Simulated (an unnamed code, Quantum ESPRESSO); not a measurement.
# MnPt (P4/mmm): electron–phonon coupling with Quantum ESPRESSO, part 5 of 6

Each step names its level of theory.

So far, highest frequency, solved or plainly interpolated (cm⁻¹): step 4 (phonons and couplings with ph.x: cold smearing of 0.2 eV) 270; step 6 (cutoff 408.171 eV) 270. The relaxed cell has a = 2.852, c = 3.525 Å (conventional setting).

## Step 7: Coupling and resistivity: cold smearing of 0.2 eV

The cheapest meshes give a first estimate and the cost of a run.

This step: DFT PBEsol, scalar-relativistic, plane waves, PAW (unnamed code).

input.yaml reads:

```yaml
crystal:
  lattice:
    - [2.8523964689, 0.0, 0.0]
    - [0.0, 2.8523964689, 0.0]
    - [0.0, 0.0, 3.5247923483]
  atoms:
    - { symbol: Mn, position: [0.0, 0.0, 0.0], spin: 4.03 }
    - { symbol: Pt, position: [0.5, 0.5, 0.5], spin: 0.45 }
kpoints:
  mp_grid: { grid: [6, 6, 4] }
hamiltonian:
  xc: pbesol
scf:
  occupations: { method: cold, width: 0.2 }
output:
  eigenvalues: true
  populations: true
magnetization:
  spin_polarized: true
phonons:
  method: dfpt
  qmesh: [2, 2, 2]
  temperatures: { t_max: 1000, t_step: 50 }
  qpath:
    path:
      - [[0.0, 0.0, 0.0], [0.0, 0.5, 0.0], [0.5, 0.5, 0.0], [0.0, 0.0, 0.0], [0.0, 0.0, 0.5], [0.0, 0.5, 0.5], [0.5, 0.5, 0.5], [0.0, 0.0, 0.5]]
      - [[0.0, 0.5, 0.0], [0.0, 0.5, 0.5]]
      - [[0.5, 0.5, 0.0], [0.5, 0.5, 0.5]]
    npoints: 10
  electrical_resistivity:
    mesh: [8, 8, 8]
    temperatures: [20.0, 50.0, 77.0, 100.0, 150.0, 200.0, 300.0, 400.0, 600.0, 800.0]
  electron_occupations: "off"
```

Started as:

```console
$ dft run input.yaml --threads 4 --pin off --max-ram 8192MiB --backend cpu --events-out ev --progress --plain --runs-dir out
```

Numbers of over 12 decimals in the logs are rounded to 6 here.

Output:

```text
[...]
Crystal: 2 atoms, lattice volume = 28.678 Å³
Basis set: ecut = 420 eV, 559 PW (Γ), exchange–correlation on 40×40×48 points (8 copies of the dense FFT grid, shifted against one another)
Bands: 23, of which v1, the nominal top of the filled ones, is band 17 counted from 1 (16 counted from 0)
Symmetry: 16 space group operations
[...]
k-points: 30 of 144
[...]
Starting moments: Σ|m| = 4.48 μB on 2 of 2 sites
[...]
SCF 1 converged in 15 iterations: F = -16253.024194 eV  dr2 = 1.50e-9
[...]
Stability of the state it starts from, as read at its close in the collinear treatment: not read, because cold or Methfessel-Paxton smearing, or corrected tetrahedra, fill the levels in a way that the test cannot read (fill_not_monotonic); its run was given moments
Starting moments: Σ|m| = 4.48 μB on 2 of 2 sites; this step starts from the density that it was given
iter 1 solved again at ethr=1.49e-8 eV; its pass at ethr=3.10e-3 eV (dr2=4.90e-6 eV) is discarded
[...]
SCF iter   6: F=-16253.024194 eV  HF=-16253.024194 eV  |F-HF|=1.46e-11  |Δ(HF+E_count)|=  3.64e-12  S|Δr|=    0.00e0  Δρ=8.28e-8 (↑4.72e-8 ↓8.28e-8)  dr2=2.11e-12  dr2_m=4.54e-13  M=4.266 μB ∫|m|=4.328 μB  ethr=1.00e-12  ⟨swp⟩=4.0  Hψ=5570  notcnv=0
SCF 2 converged in 6 iterations: F = -16253.024194 eV  dr2 = 2.11e-12
this state was not tested for a lower state beside it, because cold or Methfessel-Paxton smearing, or corrected tetrahedra, fill the levels in a way that the test cannot read (fill_not_monotonic; see scf.lower_state_search)
[...]
SCF iter   1: F=—  HF=-16253.024191 eV  |F-HF|=—  |Δ(HF+E_count)|=         —  Δρ=7.83e-7 (↑7.83e-7 ↓4.40e-7)  dr2=2.29e-10  dr2_m=3.58e-11  M=4.266 μB ∫|m|=4.328 μB  β_m=0.30  ethr=1.53e-8  ⟨swp⟩=3.1  Hψ=9320  notcnv=0
eigensolver tolerance schedule: the retry pair's looser diagonalisation over-reported the residual by 21967.92 of it (diagonalisation noise at 0.12 of the residual, at the tolerance the schedule requests for it); recorded, not acted on — ethr = c·dr2/N_el stays at c = 1.0e-1
SCF iter   2: F=—  HF=-16253.024194 eV  |F-HF|=—  |Δ(HF+E_count)|=   2.25e-6  S|Δr|=    0.00e0  Δρ=7.90e-7 (↑7.90e-7 ↓3.83e-7)  dr2=3.00e-10  dr2_m=1.32e-11  M=4.266 μB ∫|m|=4.328 μB  β_m=0.30  ethr=1.00e-12  ⟨swp⟩=2.9  Hψ=2794  notcnv=0
[...]
SCF iter   5: F=-16253.024194 eV  HF=-16253.024194 eV  |F-HF|=3.64e-12  |Δ(HF+E_count)|=  5.46e-12  S|Δr|=    0.00e0  Δρ=7.30e-8 (↑5.82e-8 ↓7.30e-8)  dr2=2.59e-12  dr2_m=3.81e-13  M=4.266 μB ∫|m|=4.328 μB  ethr=1.00e-12  ⟨swp⟩=1.5  Hψ=3157  notcnv=0
SCF 3 converged in 5 iterations: F = -16253.024194 eV  dr2 = 2.59e-12
phonons: the bands overlap, so this run is a metal and interpolates without the dipole-dipole term. If the crystal is really an insulator or semiconductor, its LO-TO splitting is missing
NSCF: frozen V_eff on 30 k-points
WARN: eigensolver did not converge in 3 slots of this pass, the one above among them; of largest residual over every band (σ=↑ k=11): 1 band(s) unlocked (lowest unlocked band 22, counted from 0; max residual 1.51e-5 eV among the unlocked bands, 1.51e-5 eV over every band); of lowest unlocked band (σ=↑ k=11): band 22
[...]
DFPT response loops at q = (0, 0, 0) (fractional): preconditioner auto → Kerker (q_TF=auto, 2.793 Å⁻¹) (partly filled bands, converged f_vac=0.000); β = 1.00, the filter's whole step (`scf.mixing.beta` (0.30) is not read by the response loops under this deck's `scf.mixing.preconditioner`; to damp them name `kerker` or `kerker_dos`, under which they read `scf.mixing.beta`, and type it under 1.00, their step now; both keys bind the ground state too); Broyden in place of MSR1
[...]
SCF iter   6: F=-16253.024194 eV  HF=-16253.024194 eV  |F-HF|=3.64e-12  |Δ(HF+E_count)|=  3.64e-12  S|Δr|=    0.00e0  Δρ=8.24e-8 (↑4.70e-8 ↓8.24e-8)  dr2=2.08e-12  dr2_m=4.52e-13  M=4.266 μB ∫|m|=4.328 μB  ethr=1.00e-12  ⟨swp⟩=1.8  Hψ=3331  notcnv=0
SCF 4 converged in 6 iterations: F = -16253.024194 eV  dr2 = 2.08e-12
[...]
SCF converged after 6 iterations
Magnetization: 4.2661 μB (18.6330 up, 14.3670 down)
Absolute magnetization: 4.3287 μB (∫|ρ↑−ρ↓|, with the PAW one-centre terms)
[...]
Per-site moments (μB) at R_I (Å): [(3.695568, 1.104863), (0.462229, 1.104863)]
Free energy (F): -16253.024194 eV
[...]
Internal energy: -16253.027962 eV  (E = F + TS)
E sigma→0 (E₀):  -16253.025450 eV
Entropy (-TS):   0.003768 eV (1.884 meV/atom)
Fermi energy:    19.942514 eV
Step filling:    the computed levels leave a gap of 0.0248 eV = 0.1 smearing widths at the electron count; against every level under it full and every level over it empty, smearing changes F+E_penalty+E_count by +0.343 meV and its σ→0 estimate by -0.913 meV
[...]
--- Band table (eV; the first three rows and the last of 60) ---
  k-point 0 ↑: bands = [... 13 lower, 17.4093, 17.5651, 18.6142, 19.3996, 19.7694, 19.7694, 23.3699, 29.7377, ... 2 higher]
  k-point 1 ↑: bands = [... 13 lower, 16.9355, 17.8110, 18.3373, 18.9600, 18.9600, 19.1058, 20.3556, 31.5611, ... 2 higher]
  k-point 2 ↑: bands = [... 13 lower, 17.2275, 17.6488, 17.9145, 17.9145, 18.1615, 18.4103, 18.4590, 34.4776, ... 2 higher]
  k-point 29 ↓: bands = [... 13 lower, 18.9474, 18.9474, 20.0787, 22.0313, 22.8364, 26.6977, 27.8170, 27.8170, ... 2 higher]
--- Phonons (Γ-DFPT): 4 representative perturbations + reference (Σ response iterations 16) ---
  ASR residual: 8.798e-5 → 0.000e0 eV/Å²; symmetrization residual: 1.206e-7 eV/Å²
  ASR residual per site (eV/Å²): 5.16e-5 8.80e-5
  Γ frequencies (cm⁻¹): 0.00 0.00 0.00 184.24 184.24 233.15
--- Phonons (arbitrary-q DFPT): 6 irreducible q on the 2×2×2 mesh ---
  q = [0.0000, 0.0000, 0.0000] (star 1, of the zone-centre solve; hermiticity 2.81e-8, symmetrization 7.99e-13): 0.00 0.00 0.00 184.24 184.24 233.15
  q = [0.0000, 0.0000, -0.5000] (star 1, 4 solved perturbations in 156 linear systems a pass and spin channel, the states on 48 of 144 k-point pairs; hermiticity 2.87e-13, symmetrization 8.99e-14): 84.99 84.99 111.39 178.80 178.80 268.48
  q = [0.0000, -0.5000, 0.0000] (star 2, 6 solved perturbations on 48 of 144 k-point pairs; hermiticity 2.18e-13, symmetrization 2.57e-14): 98.58 100.14 160.73 163.16 218.43 276.18
[...]
sum rule: each row above includes the acoustic sum rule's correction from the zone centre's row sums; it moved no ω² by more than (0.51 cm⁻¹)²
  mesh force constants: q→R imaginary residual 2.22e-17; ASR residual 8.798e-5 → 0.000e0 eV/Å²; symmetrization residual 3.553e-15 eV/Å²
  interpolated dispersion: 93 rows × 6 modes
  density of states and harmonic sums: on the 22×22×18 q-mesh, interpolated from the force constants of a 2×2×2 supercell (no non-analytic term)
  largest difference from the sums on the solved wave vectors: F 5.08e-2 eV, S 8.31e-5 and C_V 3.23e-5 eV/K
  zero-point energy: 0.059502 eV/cell   skipped modes (ω ≤ 0): 3   left out of the sums: 5.74e-5 of the cell's modes: C_V's classical limit lies that fraction below 3 k_B per atom; for a crystal, a wire or a layer, F and S can be off by more, and a phonons.interpolated_qmesh denser along its periods is the remedy for the sampling
--- Electrical resistivity: potentials and phonons of a 2×2×2 supercell ---
  scattering by harmonic phonons alone, with no dipole-dipole term; scattering by other electrons, impurities, surfaces and spin disorder is left out, and so is spin–orbit coupling
  the resistivity is that of a variational response, whose dependence on the energy is improved iteratively
  at the Fermi level of each mesh (of a tensor a third of its trace):
           mesh   spin    states/(eV spin)  plasma energy (eV)         λ      λ_tr    ħω_log (meV)
          8×8×8     up              0.4887              3.8323    0.1077    0.1207          12.891
          8×8×8   down              0.7242              3.4160    0.6319    0.6579           6.673
          4×4×4     up              0.6754              2.8580    0.1691    0.3142           7.808
          4×4×4   down              0.4691              2.5763    0.9832    1.1669           2.846
  resistivity on the deck's mesh, µΩ·cm:
     T (K)       trace/3  mesh converged            xx            yy            zz    lowest order   relaxation time
     20.00     3.6463e-2              no     4.0593e-2     4.0593e-2     2.8202e-2       7.4249e-2         3.9124e-2
     50.00     5.0986e-1              no     5.7186e-1     5.7186e-1     3.8584e-1       6.8115e-1         5.1543e-1
     77.00      1.2184e0              no      1.3861e0      1.3861e0     8.8307e-1        1.4830e0          1.2165e0
    100.00      1.9025e0              no      2.1777e0      2.1777e0      1.3519e0        2.2221e0          1.8911e0
    150.00      3.4032e0              no      3.9164e0      3.9164e0      2.3766e0        3.8295e0          3.3715e0
    200.00      4.8520e0              no      5.5936e0      5.5936e0      3.3689e0        5.4093e0          4.8018e0
    300.00      7.6925e0              no      8.8815e0      8.8815e0      5.3143e0        8.6007e0          7.6045e0
    400.00      1.0537e1              no      1.2178e1      1.2178e1      7.2545e0        1.1923e1          1.0411e1
    600.00      1.6164e1              no      1.8716e1      1.8716e1      1.1060e1        1.9068e1          1.5970e1
    800.00      2.1565e1              no      2.5014e1      2.5014e1      1.4666e1        2.6945e1          2.1319e1
  mean free path at 20 K (of a tensor a third of its trace): 9573 nm by what each carries, 3962 by the Fermi surface alone
  Hall coefficient in a weak field at 20 K (a third of the trace): -2.836e-10 m³/C (how far it moves between the two finest meshes is not known); by each state's relaxation time: -2.870e-10 m³/C; by a constant relaxation time: -7.802e-11 m³/C
[...]
the resistivity times a path that all electrons share, by the Fermi surface of the deck's mesh alone (a third of the trace): 1.509e-15 Ω·m²
  not converged in the mesh (λ; λ_tr; the resistivity at 20 K by 195.77 %; the resistivity at 50 K by 286.10 %; the resistivity at 77 K by 277.14 %; the resistivity at 100 K by 272.00 %; the resistivity at 150 K by 266.06 %; the resistivity at 200 K by 263.02 %; the resistivity at 300 K by 257.95 %; the resistivity at 400 K by 252.04 %; the resistivity at 600 K by 236.77 %; the resistivity at 800 K by 224.54 %): betw [...]
  vibrations of 8 cells: unjudged by the run; compare a larger repeat
  the changes of the potential over all sites missed a rigid shift's by 0.00 % (the site terms' by 0.02 %)
  between the force constants' wavevectors the phonons are obtained by Fourier interpolation alone: phonons.electron_occupations is off
--- Löwdin populations: 2 sites ---
  site symbol       q [e]    m [muB]
     0     Mn     14.5259     3.8680
     1     Pt     18.0710     0.4498
  spilling = 0.012216 (of n_electrons = 33.000000)
```

Wall time 83 s (4 threads of Arm Neoverse V2, shared host); peak memory 0.6 GiB.

Numbers from this step:

```
magnetization                                                                  : 4.266 μB
absolute magnetization                                                         : 4.329 μB
site moments                                                                   : 3.696, 0.4622 μB
zero point energy                                                              : 0.05950 eV/cell
share of imaginary modes in the plain interpolation between solved wavevectors : 0
highest frequency, solved or plainly interpolated                              : 276.2 cm⁻¹
Debye temperature (second moment)                                              : 322 K
resistivity at 300 K                                                           : 7.692 μΩ cm, mean of the axes
resistivity times mean free path                                               : 19.27, 19.27, 6.744 × 10⁻¹⁶ Ω m² (xx, yy, zz)
coupling λ by branch                                                           : 0.311, 0.0231, 0.0253, 0.0196, 0.0194, 0.0225 (branches by rank of frequency)
coupling constant λ, spin up                                                   : 0.1077
coupling constant λ, spin down                                                 : 0.6319
log mean phonon energy ħω_log, spin up                                         : 12.89 meV
log mean phonon energy ħω_log, spin down                                       : 6.673 meV
density of states at the Fermi level, spin up                                  : 0.4887 states/eV a spin and cell
density of states at the Fermi level, spin down                                : 0.7242 states/eV a spin and cell
```

Solved on the 2×2×2 mesh alone; all other wavevectors are interpolated. The phonon branches at the labelled points (cm⁻¹):

```tsv
point	branch 1	branch 2	branch 3	branch 4	branch 5	branch 6
Γ	0	0	0	184	184	233
halfway	65	69	118	176	227	232
X	99	100	161	163	218	276
halfway	99	127	145	206	219	264
M	98	144	144	194	255	255
halfway	83	107	132	217	217	230
Γ	0	0	0	184	184	233
halfway	59	59	84	182	182	250
Z	85	85	111	179	179	268
halfway	66	90	105	169	226	247
R	13	94	99	158	234	258
halfway	64	124	130	204	222	250
A	93	157	157	200	241	241
halfway	58	102	128	207	223	232
Z	85	85	111	179	179	268
jump to X	99	100	161	163	218	276
halfway	74	96	130	161	228	266
R	13	94	99	158	234	258
jump to M	98	144	144	194	255	255
halfway	95	150	150	197	248	248
A	93	157	157	200	241	241
```

The phonon branches as a text plot (rows in cm⁻¹):

```
    270 |     ****                *                   ****
    259 |    *    ****          ** **   ***          *    ***
    247 |   *       * **       *     ***   ***      *        ***
    236 |**       **   ***  ***       ****   ***** *      **    *
    224 |  ****         * **         *    **     **    ***
    213 |  *   ***      **                  *   ****
    201 |        ***  **  **        *      * ***   **         ***
    190 |**         **      **     *                **      **
    178 |****   *             *******     *          **
    167 |    ***                     **                **
    155 |     ***                      ***   ****      * ***  ***
    144 |    *   ********                   **  ***     *   **
    132 |   *     *    * *                 **            *
    121 |        *      * *                *     * *
    109 |       *        *       **  **   *       * * *   *
     98 |  *  **********   *    *  ** ****    *    * * **********
     86 |    *          ***      *****       * **   *** *
     75 |   *             **   *            *    *  *    *
     63 |                  *    *    *     *      **
     52 | **                   *                          *
     40 |                   * *       *   *
     29 |**                 * *        *
     17 |*                  *           **                 *
      6 |                    *
         Γ     X     M       Γ    Z     R     A       Z|X  R|M  A
```

One curve a spin channel. The Eliashberg function α²F by phonon energy:

```tsv
phonon energy (meV)	α²F up	α²F tr up	α²F down	α²F tr down
1	0	0	0	0
2	1.0e-4	9.8e-5	0.00392	0.00372
3	0.00136	0.00146	0.0539	0.0522
4	0.00380	0.00367	0.124	0.121
5	0.00867	0.00746	0.167	0.165
6	0.0139	0.0140	0.201	0.202
7	0.0256	0.0271	0.313	0.326
8	0.0366	0.0334	0.290	0.307
9	0.0301	0.0295	0.174	0.179
10	0.0281	0.0315	0.135	0.128
11	0.0274	0.0353	0.145	0.114
12	0.0305	0.0352	0.117	0.0988
13	0.0294	0.0329	0.0730	0.0695
14	0.0257	0.0299	0.0440	0.0561
15	0.0259	0.0310	0.0358	0.0504
16	0.0265	0.0353	0.0345	0.0490
17	0.0257	0.0379	0.0337	0.0427
18	0.0263	0.0382	0.0312	0.0343
19	0.00363	0.00496	0.00334	0.00353
20	0.00244	0.00221	0.00323	0.00869
21	0.0168	0.0143	0.0195	0.0458
22	0.0336	0.0315	0.0364	0.0715
23	0.0414	0.0386	0.0685	0.0981
24	0.0282	0.0281	0.0541	0.0658
25	0.0380	0.0394	0.0631	0.0783
26	0.0500	0.0561	0.0735	0.101
27	0.0272	0.0368	0.0567	0.0753
28	0.0461	0.0661	0.119	0.198
29	0.0434	0.0626	0.122	0.143
30	0.0479	0.0660	0.121	0.162
31	0.0368	0.0491	0.128	0.141
32	0.0179	0.0266	0.106	0.0887
33	0.00878	0.0114	0.0738	0.0505
34	0.00163	8.0e-4	0.0112	0.00697
```

Resistivity, by row:

```tsv
T (K)	ρ_xx (μΩ cm)	ρ_yy	ρ_zz	ρ by Ziman's lowest order, mean	ρ by relaxation times, mean	within 2 % of the coarser mesh
20	0.04059	0.04059	0.0282	0.07425	0.03912	no
50	0.5719	0.5719	0.3858	0.6811	0.5154	no
77	1.386	1.386	0.8831	1.483	1.216	no
100	2.178	2.178	1.352	2.222	1.891	no
150	3.916	3.916	2.377	3.829	3.372	no
200	5.594	5.594	3.369	5.409	4.802	no
300	8.882	8.882	5.314	8.601	7.604	no
400	12.18	12.18	7.254	11.92	10.41	no
600	18.72	18.72	11.06	19.07	15.97	no
800	25.01	25.01	14.67	26.95	21.32	no
```

(Continued in part 6 of 6.)

[Logs are printed without paths, hosts, clocks, repeated set-up lines and the standing remarks that a program may print on its own settings, such as how far it seeks lower states.]

[Hosts, paths, dates, database ids (printed as entryN), source tags and the programs' standing remarks are cut or masked in the printed files.]

[This study's Quantum ESPRESSO runs used version 7.5.]
